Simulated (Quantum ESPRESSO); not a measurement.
**Angle-resolved view of the (001) face of hcp Zn (6-atom slab)**

How far below the vacuum do the levels of the (001) face of hcp Zn (6-atom slab) lie, and where along the normal do they sit?

Method: DFT, PBEsol, plane waves, ultrasoft GBRV pseudopotentials, scalar-relativistic, in Quantum ESPRESSO 7.5.

The database entry behind the starting cell differs from later determinations by our own check (about 0.3 % long), so it need not match the best structure at ambient conditions.

### Step 1. The structure

Symmetry: P6_3/mmc, No. 194, hexagonal system. The conventional cell has a = 2.670 Å, b = 2.670 Å, c = 4.966 Å, α = 90.00°, β = 90.00°, γ = 120.00°. Zn has 12 Zn at 2.67 to 2.92 Å nearest.

### Step 2. The crystal that the slab is cut from

The crystal itself, as given and without relaxation, is the reference for what the surface changes.

Input file scf.in:

```
&control
  calculation = 'scf'
  prefix = 'pes'
  outdir = './tmp'
  pseudo_dir = './pp'
  tprnfor = .true.
  tstress = .true.
/
&system
  ibrav = 0
  nat = 2
  ntyp = 1
  ecutwfc = 40.0
  ecutrho = 200.0
  occupations = 'smearing'
  nbnd = 24
  smearing = 'fd'
  degauss = 0.00367
/
&electrons
  conv_thr = 1.2e-08
  mixing_beta = 0.5
  electron_maxstep = 120
/
ATOMIC_SPECIES
Zn 65.3800 zn_pbesol_v1.uspp.F.UPF
CELL_PARAMETERS angstrom
 2.670000000 0.000000000 0.000000000
 -1.335000000 2.312287828 0.000000000
 0.000000000 0.000000000 4.966000000
ATOMIC_POSITIONS crystal
Zn 0.666666667 0.333333333 0.750000000
Zn 0.333333333 0.666666667 0.250000000
K_POINTS automatic
12 12 6 0 0 0
```

Launch:

```sh
$ OMP_NUM_THREADS=1 mpirun -n 4 pw.x -nk 4 -in scf.in > scf.out
```

The log of the run:

```text
Program PWSCF v.7.5 starts

     This program is part of the open-source Quantum ESPRESSO suite
     for quantum simulation of materials; please cite
         "P. Giannozzi et al., J. Phys.:Condens. Matter 21 395502 (2009);
         "P. Giannozzi et al., J. Phys.:Condens. Matter 29 465901 (2017);
         "P. Giannozzi et al., J. Chem. Phys. 152 154105 (2020);
          URL
     in publications or presentations arising from this work. More details at

     Parallel version (MPI & OpenMP), running on       4 processor cores
     Number of MPI processes:                 4
     Threads/MPI process:                     1

     MPI processes distributed on     1 nodes
     137475 MiB available memory on the printing compute node when the environment starts

     Current dimensions of program PWSCF are:
     Max number of different atomic species (ntypx) = 10
     Max number of k-points (npk) =  40000
     Max angular momentum in pseudopotentials (lmaxx) =  4
     Message from routine setup:
     using ibrav=0 with symmetry is DISCOURAGED, use correct ibrav instead

     K-points division:     npool     =       4
     Subspace diagonalization in iterative solution of the eigenvalue problem:
     a serial algorithm will be used

     G-vector sticks info
     --------------------
     sticks:   dense  smooth     PW     G-vecs:    dense   smooth      PW
     Sum         349     283     91                 9871     7075    1311

     Using Slab Decomposition

     bravais-lattice index     =            0
     lattice parameter (alat)  =       5.0456  a.u.
     unit-cell volume          =     206.8981 (a.u.)^3
     number of atoms/cell      =            2
     number of atomic types    =            1
     number of electrons       =        40.00
     number of Kohn-Sham states=           24
     kinetic-energy cutoff     =      40.0000  Ry
     charge density cutoff     =     200.0000  Ry
     scf convergence threshold =      1.2E-08
     mixing beta               =       0.5000
     number of iterations used =            8  plain     mixing
     Exchange-correlation= SLA  PW   PSX  PSC
                           (   1   4  10   8   0   0   0)

     celldm(1)=   5.045569  celldm(2)=   0.000000  celldm(3)=   0.000000
     celldm(4)=   0.000000  celldm(5)=   0.000000  celldm(6)=   0.000000

     crystal axes: (cart. coord. in units of alat)
               a(1) = (   1.000000   0.000000   0.000000 )
               a(2) = (  -0.500000   0.866025   0.000000 )
               a(3) = (   0.000000   0.000000   1.859925 )

     reciprocal axes: (cart. coord. in units 2 pi/alat)
               b(1) = (  1.000000  0.577350 -0.000000 )
               b(2) = (  0.000000  1.154701  0.000000 )
               b(3) = (  0.000000 -0.000000  0.537656 )

     PseudoPot. # 1 for Zn read from file:
     ./pp/zn_pbesol_v1.uspp.F.UPF
     Pseudo is Ultrasoft, Zval = 20.0
     Generated by new atomic code, or converted to UPF format
     Using radial grid of  943 points,  6 beta functions with:
                l(1) =   0
                l(2) =   0
                l(3) =   1
                l(4) =   1
                l(5) =   2
                l(6) =   2
     Q(r) pseudized with  8 coefficients,  rinner =    1.100   1.100   1.100
                                                       1.100   1.100

     atomic species   valence    mass     pseudopotential
     Zn               20.00    65.38000     Zn( 1.00)

     24 Sym. Ops., with inversion, found (12 have fractional translation)

   Cartesian axes

     site n.     atom                  positions (alat units)
         1        Zn     tau(   1) = (   0.5000000   0.2886751   1.3949438  )
         2        Zn     tau(   2) = (  -0.0000000   0.5773503   0.4649813  )

     number of k points=    76  Fermi-Dirac smearing, width (Ry)=  0.0037
                       cart. coord. in units 2pi/alat
        k(    1) = (   0.0000000   0.0000000   0.0000000), wk =   0.0023148
        k(    2) = (   0.0000000   0.0000000   0.0896093), wk =   0.0046296
        k(    3) = (   0.0000000   0.0000000   0.1792187), wk =   0.0046296
        k(    4) = (   0.0000000   0.0000000  -0.2688280), wk =   0.0023148
        k(    5) = (   0.0000000   0.0962250   0.0000000), wk =   0.0138889
        k(    6) = (   0.0000000   0.0962250   0.0896093), wk =   0.0277778
        k(    7) = (   0.0000000   0.0962250   0.1792187), wk =   0.0277778
        k(    8) = (   0.0000000   0.0962250  -0.2688280), wk =   0.0138889
        k(    9) = (   0.0000000   0.1924501   0.0000000), wk =   0.0138889
        k(   10) = (   0.0000000   0.1924501   0.0896093), wk =   0.0277778
        k(   11) = (   0.0000000   0.1924501   0.1792187), wk =   0.0277778
        k(   12) = (   0.0000000   0.1924501  -0.2688280), wk =   0.0138889
        k(   13) = (   0.0000000   0.2886751   0.0000000), wk =   0.0138889
        k(   14) = (   0.0000000   0.2886751   0.0896093), wk =   0.0277778
        k(   15) = (   0.0000000   0.2886751   0.1792187), wk =   0.0277778
        k(   16) = (   0.0000000   0.2886751  -0.2688280), wk =   0.0138889
[...]
k(   69) = (   0.2500000   0.5292377   0.0000000), wk =   0.0277778
        k(   70) = (   0.2500000   0.5292377   0.0896093), wk =   0.0555556
        k(   71) = (   0.2500000   0.5292377   0.1792187), wk =   0.0555556
        k(   72) = (   0.2500000   0.5292377  -0.2688280), wk =   0.0277778
        k(   73) = (   0.3333333   0.5773503   0.0000000), wk =   0.0046296
        k(   74) = (   0.3333333   0.5773503   0.0896093), wk =   0.0092593
        k(   75) = (   0.3333333   0.5773503   0.1792187), wk =   0.0092593
        k(   76) = (   0.3333333   0.5773503  -0.2688280), wk =   0.0046296

     Dense  grid:     9871 G-vectors     FFT dimensions: (  24,  24,  48)

     Smooth grid:     7075 G-vectors     FFT dimensions: (  24,  24,  40)

     Estimated max dynamical RAM per process >      21.70 MB

     Estimated total dynamical RAM >      79.57 MB

     Initial potential from superposition of free atoms

     starting charge      39.9997, renormalised to      40.0000
     Starting wfcs are   26 randomized atomic wfcs

     total cpu time spent up to now is        2.6 secs

     per-process dynamical memory:    19.1 Mb

     Self-consistent Calculation

     iteration #  1     ecut=    40.00 Ry     beta= 0.50
     Davidson diagonalization with overlap
     ethr =  1.00E-02,  avg # of iterations =  2.7

     Threshold (ethr) on eigenvalues was too large:
     Diagonalizing with lowered threshold

     Davidson diagonalization with overlap
[...]
6.1113   6.1113   6.1113   6.1113  17.7259  17.7259  31.7928  31.7929

          k = 0.0000 0.0962 0.0000 (   879 PWs)   bands (ev):

  -113.0003-112.9995 -67.3175 -67.3059 -67.2996 -67.2983 -67.2983 -67.2969
     3.0598   4.7708   5.4042   5.5905   5.6377   5.6570   5.7038   5.9457
     5.9727   6.0878   6.1985   9.9135  10.2687  26.8437  27.4735  28.9515

          k = 0.0000 0.0962 0.0896 (   867 PWs)   bands (ev):

  -113.0003-112.9995 -67.3168 -67.3067 -67.2995 -67.2984 -67.2982 -67.2970
     3.2242   4.7576   5.4065   5.5847   5.6279   5.6544   5.6963   5.9706
     5.9937   6.0665   6.1875   8.1722  12.3849  24.4373  27.6649  29.1304

          k = 0.0000 0.0962 0.1792 (   871 PWs)   bands (ev):

  -113.0001-112.9997 -67.3147 -67.3089 -67.2993 -67.2986 -67.2980 -67.2972
     3.6890   4.6666   5.4348   5.5807   5.6046   5.6531   5.6788   5.9385
     6.0449   6.0608   6.1550   6.7663  14.9992  21.1000  28.1679  29.6603

          k = 0.0000 0.0962-0.2688 (   872 PWs)   bands (ev):

  -112.9999-112.9999 -67.3118 -67.3118 -67.2989 -67.2989 -67.2976 -67.2976
     4.2992   4.2992   5.5633   5.5633   5.6339   5.6339   5.6616   5.6616
     6.1043   6.1043   6.1951   6.1951  17.9178  17.9178  28.9925  28.9925

          k = 0.0000 0.1925 0.0000 (   875 PWs)   bands (ev):

  -112.9998-112.9990 -67.3165 -67.3059 -67.3047 -67.3034 -67.2997 -67.2981
[...]
k = 0.0000 0.1925 0.0896 (   873 PWs)   bands (ev):

  -112.9998-112.9991 -67.3158 -67.3067 -67.3045 -67.3033 -67.2996 -67.2983
[...]
k = 0.0000 0.1925 0.1792 (   872 PWs)   bands (ev):

  -112.9996-112.9993 -67.3140 -67.3088 -67.3042 -67.3034 -67.2993 -67.2985
[...]
k = 0.0000 0.1925-0.2688 (   872 PWs)   bands (ev):

  -112.9994-112.9994 -67.3115 -67.3115 -67.3038 -67.3038 -67.2989 -67.2989
[...]
k = 0.0000 0.2887 0.0000 (   887 PWs)   bands (ev):

  -112.9991-112.9985 -67.3149 -67.3115 -67.3102 -67.3060 -67.3016 -67.2999
[...]
k = 0.0000 0.2887 0.0896 (   878 PWs)   bands (ev):

  -112.9991-112.9985 -67.3146 -67.3112 -67.3105 -67.3063 -67.3015 -67.3000
[...]
k = 0.0000 0.2887 0.1792 (   873 PWs)   bands (ev):

  -112.9990-112.9986 -67.3138 -67.3115 -67.3101 -67.3074 -67.3012 -67.3003
[...]
k = 0.0000 0.2887-0.2688 (   876 PWs)   bands (ev):

  -112.9988-112.9988 -67.3126 -67.3126 -67.3087 -67.3087 -67.3007 -67.3007
[...]
k = 0.0000 0.3849 0.0000 (   891 PWs)   bands (ev):

[...]
k = 0.0000 0.3849 0.0896 (   886 PWs)   bands (ev):

[...]
k = 0.0000 0.3849 0.1792 (   878 PWs)   bands (ev):

[...]
k = 0.0000 0.3849-0.2688 (   890 PWs)   bands (ev):

[...]
k = 0.0000 0.4811 0.0000 (   874 PWs)   bands (ev):

[...]
k = 0.0000 0.4811-0.2688 (   890 PWs)   bands (ev):

[...]
k = 0.0000-0.5774 0.0000 (   894 PWs)   bands (ev):

[...]
k = 0.0000-0.5774 0.0896 (   888 PWs)   bands (ev):

[...]
k = 0.0000-0.5774 0.1792 (   882 PWs)   bands (ev):

[...]
k = 0.0000-0.5774-0.2688 (   884 PWs)   bands (ev):

[...]
k = 0.0833 0.1443-0.2688 (   872 PWs)   bands (ev):

[...]
k = 0.0833 0.2406-0.2688 (   874 PWs)   bands (ev):

[...]
k = 0.0833 0.3368-0.2688 (   878 PWs)   bands (ev):

[...]
k = 0.0833 0.4330-0.2688 (   884 PWs)   bands (ev):

[...]
k = 0.0833 0.5292-0.2688 (   890 PWs)   bands (ev):

[...]
k = 0.1667 0.2887-0.2688 (   880 PWs)   bands (ev):

[...]
k = 0.1667 0.3849-0.2688 (   882 PWs)   bands (ev):

[...]
k = 0.1667 0.4811-0.2688 (   878 PWs)   bands (ev):

[...]
k = 0.1667 0.5774-0.2688 (   892 PWs)   bands (ev):

[...]
k = 0.2500 0.4330 0.0896 (   891 PWs)   bands (ev):

[...]
k = 0.2500 0.4330 0.1792 (   888 PWs)   bands (ev):

[...]
k = 0.2500 0.4330-0.2688 (   882 PWs)   bands (ev):

[...]
k = 0.2500 0.5292 0.0000 (   883 PWs)   bands (ev):

  -112.9974-112.9972 -67.3205 -67.3194 -67.3130 -67.3114 -67.3098 -67.3077
[...]
k = 0.2500 0.5292 0.0896 (   887 PWs)   bands (ev):

  -112.9973-112.9972 -67.3206 -67.3196 -67.3131 -67.3117 -67.3093 -67.3076
[...]
k = 0.2500 0.5292 0.1792 (   892 PWs)   bands (ev):

  -112.9973-112.9972 -67.3205 -67.3200 -67.3131 -67.3122 -67.3084 -67.3075
[...]
k = 0.2500 0.5292-0.2688 (   890 PWs)   bands (ev):

  -112.9973-112.9973 -67.3204 -67.3204 -67.3127 -67.3127 -67.3077 -67.3077
[...]
k = 0.3333 0.5774 0.0000 (   885 PWs)   bands (ev):

  -112.9972-112.9972 -67.3180 -67.3167 -67.3167 -67.3153 -67.3086 -67.3086
     5.2656   5.4495   5.4495   5.5265   5.6010   5.6010   5.7939   6.0224
     6.0979   6.0979  13.2235  13.2235  13.3720  18.1357  19.2119  19.2120

          k = 0.3333 0.5774 0.0896 (   876 PWs)   bands (ev):

  -112.9972-112.9972 -67.3178 -67.3169 -67.3169 -67.3155 -67.3084 -67.3084
     5.2956   5.4201   5.4201   5.5262   5.6148   5.6148   5.7911   5.9829
     6.1217   6.1217  13.3650  13.3650  13.5669  17.4130  17.4827  17.4827

          k = 0.3333 0.5774 0.1792 (   903 PWs)   bands (ev):

  -112.9972-112.9972 -67.3173 -67.3173 -67.3173 -67.3160 -67.3079 -67.3079
     5.3740   5.3740   5.3745   5.5150   5.6318   5.6318   5.7899   5.8917
     6.1670   6.1670  13.7717  13.7717  14.1326  16.0509  16.0509  16.1658

          k = 0.3333 0.5774-0.2688 (   894 PWs)   bands (ev):

  -112.9972-112.9972 -67.3176 -67.3176 -67.3166 -67.3166 -67.3077 -67.3077
     5.3546   5.3546   5.4645   5.4645   5.6376   5.6376   5.8150   5.8150
     6.1887   6.1887  14.1646  14.1646  15.0217  15.0217  15.3115  15.3115

     the Fermi energy is    13.3091 ev

!    total energy              =    -922.47767541 Ry
     estimated scf accuracy    <          1.8E-09 Ry
     smearing contrib. (-TS)   =      -0.00031566 Ry
     internal energy E=F+TS    =    -922.47735975 Ry

     The total energy is F=E-TS. E is the sum of the following terms:
     one-electron contribution =    -724.43345505 Ry
     hartree contribution      =     376.24498384 Ry
     xc contribution           =     -83.42051126 Ry
     ewald contribution        =    -490.86837728 Ry

     convergence has been achieved in   8 iterations

     Forces acting on atoms (cartesian axes, Ry/au):

     atom    1 type  1   force =    -0.00000000    0.00000000    0.00000000
     atom    2 type  1   force =     0.00000000   -0.00000000    0.00000000

     Total force =     0.000000     Total SCF correction =     0.000000

     Computing stress (Cartesian axis) and pressure

          total   stress  (Ry/bohr**3)                   (kbar)     P=      -53.82
  -0.00052530  -0.00000000   0.00000000          -77.27       -0.00        0.00
  -0.00000000  -0.00052530   0.00000000           -0.00      -77.27        0.00
   0.00000000   0.00000000  -0.00004689            0.00        0.00       -6.90

     XML data file, charge density, pseudopotentials, collected wavefunctions

     Called by init_run:

     Called by electrons:

     Called by c_bands:

     Called by *egterg:

     Called by h_psi:
                                        0.00s GPU  (     594 calls)

     General routines

     Parallel routines

=------------------------------------------------------------------------------=
   JOB DONE.
=------------------------------------------------------------------------------=
```

Wall time 29 s (4 MPI ranks of Intel Xeon at 2.50GHz (Skylake/Cascade Lake), shared host); 88 s of CPU time.

This step gave:

```yaml
free_energy: -12550.9482 eV
fermi_energy: 13.31 eV
pressure: -5.382 GPa
```

At this lattice the functional leaves a pressure of -5.4 GPa, which narrows the bands against the functional's own equilibrium.

The run ends at a pressure of -5.38 GPa.

(Part 1 of 6 ends here.)

[Logs are printed without paths, hosts, clocks, repeated set-up lines and the standing remarks that a program may print on its own settings, such as how far it seeks lower states.]

[Hosts, paths, dates, database ids (printed as entryN), source tags and the programs' standing remarks are cut or masked in the printed files.]

[Maps of the electrostatic potential energy from the unnamed code leave out the sawtooth potential of an applied field or a dipole correction, so their vacuum need not be flat; work functions include it.]
